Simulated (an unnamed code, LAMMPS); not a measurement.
**Which site? a vacancy of Si in annealed Voronoi polycrystal of C with 5 % Si on C sites (3 grains at the start) (234 atoms)**

Aim: make a vacancy of Si at several sites of annealed Voronoi polycrystal of C with 5 % Si on C sites (3 grains at the start) (234 atoms), relax each, and compare their energies.

Program: the unnamed code. Level of theory: Kohn-Sham DFT, RPBE, PAW (set soft_2), plane waves. Results are calculated unless marked as measured.

## (1) Set-up

The cell holds 234 atoms: 222 C and 12 Si. Cell: a = 13.634 Å, b = 12.026 Å, c = 11.425 Å, α = 90.0°, β = 90.0°, γ = 90.0°. It derives from C (diamond C) and Si. 3 grains of diamond C (a = 3.566 Å), 5 % of C replaced at random by Si at random centres and orientations, cut by Voronoi cells in a periodic box, atoms closer than 1.11 Å removed; annealed 20 ps at 3040 K with the Tersoff potential (Tersoff, Phys. Rev. B 39, 5566 (1989)), cooled to 300 K. Minimised at fixed cell.

What the set-up can't give: The starting topology of bonds comes from the classical model, and needn't be the one that DFT or experiment would give. Sampling is at Γ alone, for a cell whose shortest periodic width is 11 Å.

## (2) Single point at the start

A single point comes first, to see the forces before anything moves.

Contents of input.yaml:

```yaml
crystal:
  lattice:
    - [13.6341, 0.0, 0.0]
    - [0.0, 12.02637, 0.0]
    - [0.0, 0.0, 11.42499]
  atoms:
    - { symbol: C, position: [0.96906, 0.3071, 0.35491] }
    - { symbol: C, position: [0.04062, 0.12494, 0.17162] }
    - { symbol: C, position: [0.67264, 0.42339, 0.50158] }
    - { symbol: C, position: [0.73051, 0.33967, 0.44052] }
    - { symbol: C, position: [0.64294, 0.22092, 0.7108] }
    - { symbol: C, position: [0.64911, 0.11507, 0.64974] }
    - { symbol: Si, position: [0.68083, 0.19685, 0.4223] }
    - { symbol: C, position: [0.78738, 0.2028, 0.54034] }
    - { symbol: C, position: [0.85479, 0.10877, 0.5374] }
    - { symbol: C, position: [0.63109, 0.33619, 0.11707] }
    - { symbol: C, position: [0.82759, 0.48016, 0.30709] }
    - { symbol: C, position: [0.93067, 0.49007, 0.25822] }
    - { symbol: C, position: [0.00354, 0.28854, 0.05218] }
    - { symbol: C, position: [0.80105, 0.36776, 0.34791] }
    - { symbol: C, position: [0.87172, 0.28425, 0.31698] }
    - { symbol: C, position: [0.69642, 0.25081, 0.06589] }
    - { symbol: C, position: [0.80593, 0.24818, 0.09817] }
    - { symbol: C, position: [0.00308, 0.41638, 0.31411] }
    - { symbol: C, position: [0.05731, 0.24239, 0.16117] }
    - { symbol: C, position: [0.92075, 0.53356, 0.01839] }
    - { symbol: C, position: [0.88794, 0.28636, 0.01669] }
    - { symbol: C, position: [0.98037, 0.14036, 0.95916] }
    - { symbol: Si, position: [0.47671, 0.17462, 0.26117] }
    - { symbol: C, position: [0.3642, 0.05696, 0.41554] }
    - { symbol: C, position: [0.5178, 0.08613, 0.49761] }
    - { symbol: C, position: [0.61999, 0.10792, 0.52348] }
    - { symbol: C, position: [0.77912, 0.08996, 0.33975] }
    - { symbol: C, position: [0.47053, 0.0616, 0.37374] }
    - { symbol: C, position: [0.40186, 0.09887, 0.15521] }
    - { symbol: C, position: [0.44461, 0.99604, 0.11414] }
    - { symbol: C, position: [0.60861, 0.16444, 0.26965] }
    - { symbol: C, position: [0.65225, 0.07514, 0.20356] }
    [... 196 atom lines left out ...]
    - { symbol: C, position: [0.7531, 0.713, 0.72918] }
    - { symbol: C, position: [0.01549, 0.63895, 0.59347] }
    - { symbol: C, position: [0.95269, 0.54946, 0.55784] }
    - { symbol: C, position: [0.88916, 0.51094, 0.76052] }
    - { symbol: C, position: [0.86967, 0.50436, 0.63114] }
    - { symbol: Si, position: [0.75056, 0.60344, 0.61189] }
kpoints:
  mp_grid: { grid: [1, 1, 1] }
hamiltonian:
  xc: rpbe
scf:
  occupations: { method: fermi_dirac, width: 0.025 }
output:
  forces: true
```

Launch:

```
$ dft run input.yaml --threads 4 --pin off --max-ram 8192MiB --backend cpu --events-out ev --progress --plain --runs-dir out
```

Numbers of over 12 decimals in the logs are rounded to 6 here.

Output:

```text
[...]
Pseudopotentials: kind: paw
Pseudopotential: C, paw, valence charge 4, recommended cutoff 420 eV (normal), C.paw
Pseudopotential: Si, paw, valence charge 4, recommended cutoff 420 eV (normal), Si.paw
[...]
Crystal: 234 atoms, lattice volume = 1873.341 Å³
Basis set: ecut = 420 eV, 36595 PW (Γ), exchange–correlation on 192×162×160 points (8 copies of the dense FFT grid, shifted against one another)
Bands: 702, of which v1, the nominal top of the filled ones, is band 468 counted from 1 (467 counted from 0)
Symmetry: 1 space group operations
Space group: P1 (ITA 1), of the structure as read, at distance tolerance 1.2e-4 Å
k-points: 1
[...]
Initial density: superposition of atomic densities (neutral atoms: chi_scale 0, normalization atom), corrected by the library's trained network
Initial wavefunctions: pseudopotential atomic-orbital guess
[...]
SCF iter   1: F=—  HF=-63424.551958 eV  |F-HF|=—  |Δ(HF+E_count)|=         —  Δρ=1.69e-2  dr2=1.47e1  ethr=1.77e-3  ⟨swp⟩=6.0  Hψ=3148  notcnv=0  defer=102
preconditioner: auto → Resta (q_TF=auto, 2.430 Å⁻¹)  ε∞=4.6  [insulator: Δε(μ)=0.102 eV  Ē_g=13.775 eV  σ=0.025 eV  W_gap=0.77  n_scr=462 (ndim 8)  ℏωp=26.2 eV  f_vac=0.009  D(μ)=25.55/eV (n_scr^D=120)  ε∞_Penn≈4.6]
SCF iter   2: F=—  HF=-63423.469491 eV  |F-HF|=—  |Δ(HF+E_count)|=    1.08e0  Δρ=7.46e-3  dr2=2.22e0  ethr=1.57e-3  ⟨swp⟩=1.0  Hψ=808  notcnv=0  defer=116
SCF iter   3: F=—  HF=-63423.266399 eV  |F-HF|=—  |Δ(HF+E_count)|=   2.03e-1  Δρ=1.99e-3  dr2=6.63e-2  ethr=2.38e-4  ⟨swp⟩=3.0  Hψ=820  notcnv=0  defer=208
SCF iter   4: F=—  HF=-63423.268528 eV  |F-HF|=—  |Δ(HF+E_count)|=   2.13e-3  Δρ=5.40e-4  dr2=1.13e-2  ethr=7.08e-6  ⟨swp⟩=2.0  Hψ=802  notcnv=0  defer=48
automatic band count: iteration 4 solves 542 bands in place of 702: the levels show a gap, and the empty bands left out lie too high to hold charge; the band table lists the bands solved (type scf.n_extra_bands for more)
SCF iter   5: F=—  HF=-63423.269231 eV  |F-HF|=—  |Δ(HF+E_count)|=   7.03e-4  Δρ=1.48e-4  dr2=5.10e-4  ethr=1.21e-6  ⟨swp⟩=2.0  Hψ=856  notcnv=0  defer=48
SCF iter   6: F=—  HF=-63423.269677 eV  |F-HF|=—  |Δ(HF+E_count)|=   4.46e-4  Δρ=5.72e-5  dr2=1.28e-4  ethr=5.45e-8  ⟨swp⟩=2.0  Hψ=953  notcnv=0  defer=48
SCF iter   7: F=—  HF=-63423.269756 eV  |F-HF|=—  |Δ(HF+E_count)|=   7.88e-5  Δρ=2.02e-5  dr2=1.45e-5  ethr=1.37e-8  ⟨swp⟩=2.0  Hψ=760  notcnv=0  defer=48
SCF iter   8: F=—  HF=-63423.272019 eV  |F-HF|=—  |Δ(HF+E_count)|=   2.26e-3  Δρ=6.95e-6  dr2=1.61e-6  ethr=1.55e-9  ⟨swp⟩=2.0  Hψ=1018  notcnv=0  defer=48
SCF iter   9: F=—  HF=-63423.272020 eV  |F-HF|=—  |Δ(HF+E_count)|=   1.49e-6  Δρ=2.07e-6  dr2=1.62e-7  ethr=1.72e-10  ⟨swp⟩=2.0  Hψ=894  notcnv=0  defer=48
SCF iter  10: F=-63423.272020 eV  HF=-63423.272020 eV  |F-HF|=7.09e-9  |Δ(HF+E_count)|=   1.71e-7  Δρ=6.81e-7  dr2=1.70e-8  ethr=1.07e-11  ⟨swp⟩=4.0  Hψ=1593  notcnv=0
SCF 1 converged in 10 iterations: F = -63423.272020 eV  dr2 = 1.70e-8
[...]
SCF converged after 10 iterations
Free energy (F): -63423.272020 eV
Harris-Foulkes:  -63423.272020 eV  (|F-HF|=7.09e-9)
Internal energy: -63423.152855 eV  (E = F + TS)
E sigma→0 (E₀):  -63423.212438 eV
Entropy (-TS):   -0.119165 eV (-0.509 meV/atom)
Fermi energy:    9.143743 eV
--- Per-component energies (eV) ---
[...]
Σ components = -63423.272020   (vs F -63423.272020, Δ=0.00e0)
--- Forces (eV/Å), atoms counted from 1 ---
  atom   1  C     -0.01665176     3.73851646    -0.06896934
  atom   2  C      1.42165310     1.69176672     1.22287850
  atom   3  C      1.78807484    -0.05448419     2.69423359
  atom   4  C      2.22965010     0.80785625    -2.78468198
[...]
atom 234  Si    -0.76027529     1.11026427    -1.80029150
  max |Σ_I F_I| component: 3.95e-5 eV/Å
```

It took 31 s on 4 threads of Intel Xeon Platinum 8259CL at 2.50GHz (Skylake/Cascade Lake), shared host; peak memory 3.3 GiB.

Reading the cycles: dr2 is the Hartree energy of the density residual (eV), the measure of convergence; HF is the Harris–Foulkes estimate of the energy, which meets the free energy F at convergence.

The r.m.s. force at the start is 1.4 eV/Å.

## (3) Relaxation

The atoms are relaxed in the fixed cell, aiming at the force tolerance of the input.

Contents of input.yaml:

```yaml
crystal:
  lattice:
    - [13.6341, 0.0, 0.0]
    - [0.0, 12.02637, 0.0]
    - [0.0, 0.0, 11.42499]
  atoms:
    [... the 234 atom lines of step 2 ...]
kpoints:
  mp_grid: { grid: [1, 1, 1] }
hamiltonian:
  xc: rpbe
scf:
  occupations: { method: fermi_dirac, width: 0.025 }
output:
  forces: true
relax:
  f_tol: 0.05
  max_steps: 120
```

Output:

```text
[...]
Crystal: 234 atoms, lattice volume = 1873.341 Å³
Basis set: ecut = 420 eV, 36595 PW (Γ), exchange–correlation on 192×162×160 points (8 copies of the dense FFT grid, shifted against one another)
Bands: 702, of which v1, the nominal top of the filled ones, is band 468 counted from 1 (467 counted from 0)
Symmetry: 1 space group operations
[...]
k-points: 1
[...]
SCF iter   1: F=—  HF=-63424.551957 eV  |F-HF|=—  |Δ(HF+E_count)|=         —  Δρ=1.69e-2  dr2=1.47e1  ethr=1.77e-3  ⟨swp⟩=6.0  Hψ=3148  notcnv=0  defer=102
[...]
SCF iter   7: F=-63423.272011 eV  HF=-63423.272006 eV  |F-HF|=5.70e-6  |Δ(HF+E_count)|=   6.52e-5  Δρ=1.99e-5  dr2=1.31e-5  ethr=6.68e-9  ⟨swp⟩=1.0  Hψ=1825  notcnv=0
SCF 1 converged in 7 iterations: F = -63423.272011 eV  dr2 = 1.31e-5
[...]
relax step   1: F+E_penalty+E_count = -63423.27201144 eV  Δ(F+E_penalty+E_count) = +0.000e0 eV  max|allowed force component| = 6.218e0 eV/Å  Δτ_max = 0.0000 Å  (7 SCF iters, dr2 threshold 6.25e-5 eV, accepted)
[...]
relax step   2: F+E_penalty+E_count = -63443.44918159 eV  Δ(F+E_penalty+E_count) = -2.018e1 eV  max|allowed force component| = 2.648e0 eV/Å  Δτ_max = 0.1998 Å  (7 SCF iters, dr2 threshold 1.00e-4 eV, accepted)
[...]
relax step   3: F+E_penalty+E_count = -63450.94512821 eV  Δ(F+E_penalty+E_count) = -7.496e0 eV  max|allowed force component| = 1.788e0 eV/Å  Δτ_max = 0.1975 Å  (7 SCF iters, dr2 threshold 1.00e-4 eV, accepted)
relax step   4: F+E_penalty+E_count = -63454.05094215 eV  Δ(F+E_penalty+E_count) = -3.106e0 eV  max|allowed force component| = 1.723e0 eV/Å  Δτ_max = 0.1950 Å  (7 SCF iters, dr2 threshold 1.00e-4 eV, accepted)
relax step   5: F+E_penalty+E_count = -63456.55220050 eV  Δ(F+E_penalty+E_count) = -2.501e0 eV  max|allowed force component| = 1.322e0 eV/Å  Δτ_max = 0.1947 Å  (6 SCF iters, dr2 threshold 1.00e-4 eV, accepted)
relax step   6: F+E_penalty+E_count = -63458.58940165 eV  Δ(F+E_penalty+E_count) = -2.037e0 eV  max|allowed force component| = 5.171e0 eV/Å  Δτ_max = 0.1956 Å  (8 SCF iters, dr2 threshold 1.00e-4 eV, accepted)
relax step   7: F+E_penalty+E_count = -63460.33057363 eV  Δ(F+E_penalty+E_count) = -1.741e0 eV  max|allowed force component| = 2.529e0 eV/Å  Δτ_max = 0.1940 Å  (7 SCF iters, dr2 threshold 1.00e-4 eV, accepted)
relax step   8: F+E_penalty+E_count = -63462.08834024 eV  Δ(F+E_penalty+E_count) = -1.758e0 eV  max|allowed force component| = 4.445e0 eV/Å  Δτ_max = 0.1492 Å  (7 SCF iters, dr2 threshold 1.00e-4 eV, accepted)
relax step   9: F+E_penalty+E_count = -63463.42672173 eV  Δ(F+E_penalty+E_count) = -1.338e0 eV  max|allowed force component| = 4.369e0 eV/Å  Δτ_max = 0.1939 Å  (7 SCF iters, dr2 threshold 1.00e-4 eV, accepted)
relax step  10: F+E_penalty+E_count = -63465.36466228 eV  Δ(F+E_penalty+E_count) = -1.938e0 eV  max|allowed force component| = 1.484e0 eV/Å  Δτ_max = 0.1314 Å  (7 SCF iters, dr2 threshold 1.00e-4 eV, accepted)
relax step  11: F+E_penalty+E_count = -63466.80038383 eV  Δ(F+E_penalty+E_count) = -1.436e0 eV  max|allowed force component| = 1.954e0 eV/Å  Δτ_max = 0.2000 Å  (8 SCF iters, dr2 threshold 1.00e-4 eV, accepted)
relax step  12: F+E_penalty+E_count = -63467.95813535 eV  Δ(F+E_penalty+E_count) = -1.158e0 eV  max|allowed force component| = 1.216e0 eV/Å  Δτ_max = 0.1178 Å  (7 SCF iters, dr2 threshold 1.00e-4 eV, accepted)
relax step  13: F+E_penalty+E_count = -63469.31010788 eV  Δ(F+E_penalty+E_count) = -1.352e0 eV  max|allowed force component| = 1.334e0 eV/Å  Δτ_max = 0.1964 Å  (7 SCF iters, dr2 threshold 1.00e-4 eV, accepted)
relax step  14: F+E_penalty+E_count = -63470.00908802 eV  Δ(F+E_penalty+E_count) = -6.990e-1 eV  max|allowed force component| = 4.317e0 eV/Å  Δτ_max = 0.1774 Å  (7 SCF iters, dr2 threshold 1.00e-4 eV, accepted)
relax step  15: F+E_penalty+E_count = -63471.19379142 eV  Δ(F+E_penalty+E_count) = -1.185e0 eV  max|allowed force component| = 1.698e0 eV/Å  Δτ_max = 0.0868 Å  (6 SCF iters, dr2 threshold 1.00e-4 eV, accepted)
relax step  16: F+E_penalty+E_count = -63472.32565947 eV  Δ(F+E_penalty+E_count) = -1.132e0 eV  max|allowed force component| = 1.438e0 eV/Å  Δτ_max = 0.2000 Å  (7 SCF iters, dr2 threshold 1.00e-4 eV, accepted)
relax step  17: F+E_penalty+E_count = -63472.76088617 eV  Δ(F+E_penalty+E_count) = -4.352e-1 eV  max|allowed force component| = 1.969e0 eV/Å  Δτ_max = 0.1726 Å  (7 SCF iters, dr2 threshold 1.00e-4 eV, accepted)
relax step  18: F+E_penalty+E_count = -63473.45000745 eV  Δ(F+E_penalty+E_count) = -6.891e-1 eV  max|allowed force component| = 1.313e0 eV/Å  Δτ_max = 0.0681 Å  (6 SCF iters, dr2 threshold 1.00e-4 eV, accepted)
relax step  19: F+E_penalty+E_count = -63473.97324512 eV  Δ(F+E_penalty+E_count) = -5.232e-1 eV  max|allowed force component| = 3.953e0 eV/Å  Δτ_max = 0.1954 Å  (8 SCF iters, dr2 threshold 1.00e-4 eV, accepted)
relax step  20: F+E_penalty+E_count = -63474.51318677 eV  Δ(F+E_penalty+E_count) = -5.399e-1 eV  max|allowed force component| = 1.165e0 eV/Å  Δτ_max = 0.0782 Å  (6 SCF iters, dr2 threshold 1.00e-4 eV, accepted)
relax step  21: F+E_penalty+E_count = -63474.61143409 eV  Δ(F+E_penalty+E_count) = -9.825e-2 eV  max|allowed force component| = 3.034e0 eV/Å  Δτ_max = 0.2000 Å  (8 SCF iters, dr2 threshold 1.00e-4 eV, accepted)
relax step  22: F+E_penalty+E_count = -63475.03985289 eV  Δ(F+E_penalty+E_count) = -4.284e-1 eV  max|allowed force component| = 9.164e-1 eV/Å  Δτ_max = 0.0829 Å  (6 SCF iters, dr2 threshold 1.00e-4 eV, accepted)
relax step  23: F+E_penalty+E_count = -63475.21308604 eV  Δ(F+E_penalty+E_count) = -1.732e-1 eV  max|allowed force component| = 6.925e-1 eV/Å  Δτ_max = 0.0533 Å  (7 SCF iters, dr2 threshold 7.66e-5 eV, accepted)
relax step  24: F+E_penalty+E_count = -63475.40728562 eV  Δ(F+E_penalty+E_count) = -1.942e-1 eV  max|allowed force component| = 1.694e0 eV/Å  Δτ_max = 0.1926 Å  (8 SCF iters, dr2 threshold 4.38e-5 eV, accepted)
[...]
relax step  27: F+E_penalty+E_count = -63475.58431003 eV  Δ(F+E_penalty+E_count) = -1.311e-2 eV  max|allowed force component| = 2.081e-1 eV/Å  Δτ_max = 0.0212 Å  (10 SCF iters, accepted)
[...]
relax step  31: F+E_penalty+E_count = -63475.80540543 eV  Δ(F+E_penalty+E_count) = +7.987e-2 eV  max|allowed force component| = 3.526e0 eV/Å  Δτ_max = 0.1414 Å  (7 SCF iters, dr2 threshold 1.00e-4 eV, rejected (line search))
relax step  32: F+E_penalty+E_count = -63476.06143266 eV  Δ(F+E_penalty+E_count) = -1.762e-1 eV  max|allowed force component| = 8.611e-1 eV/Å  Δτ_max = 0.0690 Å  (10 SCF iters, accepted)
[...]
relax step  38: F+E_penalty+E_count = -63476.91344593 eV  Δ(F+E_penalty+E_count) = +2.026e-1 eV  max|allowed force component| = 2.818e0 eV/Å  Δτ_max = 0.1949 Å  (9 SCF iters, dr2 threshold 5.95e-5 eV, rejected (line search))
relax step  39: F+E_penalty+E_count = -63477.28371349 eV  Δ(F+E_penalty+E_count) = -1.677e-1 eV  max|allowed force component| = 4.617e-1 eV/Å  Δτ_max = 0.0697 Å  (12 SCF iters, accepted)
[...]
relax step  43: F+E_penalty+E_count = -63477.70127262 eV  Δ(F+E_penalty+E_count) = -7.468e-2 eV  max|allowed force component| = 4.693e-1 eV/Å  Δτ_max = 0.0473 Å  (6 SCF iters, dr2 threshold 1.00e-4 eV, accepted)
relax step  44: F+E_penalty+E_count = -63477.74264434 eV  Δ(F+E_penalty+E_count) = -4.137e-2 eV  max|allowed force component| = 1.772e-1 eV/Å  Δτ_max = 0.0220 Å  (6 SCF iters, dr2 threshold 6.76e-5 eV, accepted)
relax step  45: F+E_penalty+E_count = -63477.75472495 eV  Δ(F+E_penalty+E_count) = -1.208e-2 eV  max|allowed force component| = 1.159e-1 eV/Å  Δτ_max = 0.0242 Å  (8 SCF iters, dr2 threshold 4.48e-6 eV, accepted)
relax step  46: F+E_penalty+E_count = -63477.75933260 eV  Δ(F+E_penalty+E_count) = -4.608e-3 eV  max|allowed force component| = 9.269e-2 eV/Å  Δτ_max = 0.0046 Å  (9 SCF iters, accepted)
relax step  47: F+E_penalty+E_count = -63477.76146642 eV  Δ(F+E_penalty+E_count) = -2.134e-3 eV  max|allowed force component| = 9.646e-2 eV/Å  Δτ_max = 0.0083 Å  (7 SCF iters, dr2 threshold 3.68e-6 eV, accepted)
relax step  48: F+E_penalty+E_count = -63477.76452725 eV  Δ(F+E_penalty+E_count) = -3.061e-3 eV  max|allowed force component| = 1.110e-1 eV/Å  Δτ_max = 0.0209 Å  (8 SCF iters, dr2 threshold 5.95e-6 eV, accepted)
relax step  49: F+E_penalty+E_count = -63477.76854139 eV  Δ(F+E_penalty+E_count) = -4.014e-3 eV  max|allowed force component| = 1.150e-1 eV/Å  Δτ_max = 0.0423 Å  (8 SCF iters, dr2 threshold 1.23e-5 eV, accepted)
relax step  50: F+E_penalty+E_count = -63477.77163282 eV  Δ(F+E_penalty+E_count) = -3.091e-3 eV  max|allowed force component| = 8.300e-2 eV/Å  Δτ_max = 0.0471 Å  (8 SCF iters, dr2 threshold 1.32e-5 eV, accepted)
relax step  51: F+E_penalty+E_count = -63477.77523705 eV  Δ(F+E_penalty+E_count) = -3.604e-3 eV  max|allowed force component| = 5.458e-2 eV/Å  Δτ_max = 0.0167 Å  (8 SCF iters, dr2 threshold 3.59e-6 eV, accepted)
relax step  52: F+E_penalty+E_count = -63477.77622609 eV  Δ(F+E_penalty+E_count) = -9.890e-4 eV  max|allowed force component| = 5.407e-2 eV/Å  Δτ_max = 0.0088 Å  (9 SCF iters, accepted)
relax step  53: F+E_penalty+E_count = -63477.77704334 eV  Δ(F+E_penalty+E_count) = -8.173e-4 eV  max|allowed force component| = 5.077e-2 eV/Å  Δτ_max = 0.0056 Å  (8 SCF iters, accepted)
[...]
relax step  54: F+E_penalty+E_count = -63477.77755381 eV  Δ(F+E_penalty+E_count) = -5.105e-4 eV  max|allowed force component| = 1.842e-2 eV/Å  Δτ_max = 0.0038 Å  (8 SCF iters, accepted)
SCF converged after 8 iterations
Free energy (F): -63477.777554 eV
[...]
Internal energy: -63477.716457 eV  (E = F + TS)
E sigma→0 (E₀):  -63477.747006 eV
Entropy (-TS):   -0.061097 eV (-0.261 meV/atom)
Fermi energy:    9.180141 eV
[...]
--- Forces (eV/Å), atoms counted from 1 ---
  atom   1  C      0.00701287     0.00641043    -0.01043257
  atom   2  C     -0.00799297     0.00023055     0.00620120
  atom   3  C     -0.00062315    -0.00061757     0.00086492
  atom   4  C      0.00419370     0.00298494     0.00702082
  atom   5  C      0.00348669    -0.00134877    -0.00010159
  atom   6  C     -0.00209913     0.00161974    -0.00009078
  atom   7  Si    -0.00716799    -0.00177354    -0.00188584
  atom   8  C     -0.00193116     0.00370808    -0.00220205
  atom   9  C      0.00253202     0.00042397    -0.00000127
  atom  10  C     -0.00910316    -0.00807629     0.00854404
  atom  11  C     -0.00042476    -0.00526687     0.00204627
  atom  12  C     -0.00241832    -0.00065909    -0.00148442
  atom  13  C      0.00023063    -0.00831299    -0.00759270
  atom  14  C      0.00027243     0.00224552    -0.00278273
[...]
atom 233  C      0.00063659    -0.00083961    -0.00122015
  atom 234  Si    -0.00044261    -0.00070952     0.00623795
  max |Σ_I F_I| component: 6.45e-5 eV/Å
--- Relaxed structure (54 steps of the walk, 52 accepted, 0 SCFs on fresh bases) ---
  F+E_penalty+E_count = -63477.77755381 eV   max|allowed force component| = 1.842e-2 eV/Å
  atoms:
    - { symbol: C, position: [0.969608, 0.346489, 0.362349] }
    - { symbol: C, position: [0.047827, 0.129661, 0.156195] }
    - { symbol: C, position: [0.660965, 0.378823, 0.488516] }
    - { symbol: C, position: [0.741314, 0.313704, 0.425032] }
[...]
- { symbol: Si, position: [0.764124, 0.576460, 0.600996] }
```

Run time: 23 min. Hardware: 4 threads; peak memory 3.3 GiB; 89 min of CPU time.

The relaxation converged after 54 steps, 54.5 eV below its start, with a largest force component of 0.018 eV/Å.

(Continued in part 2 of 2.)

[Logs are printed without paths, hosts, clocks, repeated set-up lines and the standing remarks that a program may print on its own settings, such as how far it seeks lower states.]

[Hosts, paths, dates, database ids (printed as entryN), source tags and the programs' standing remarks are cut or masked in the printed files.]
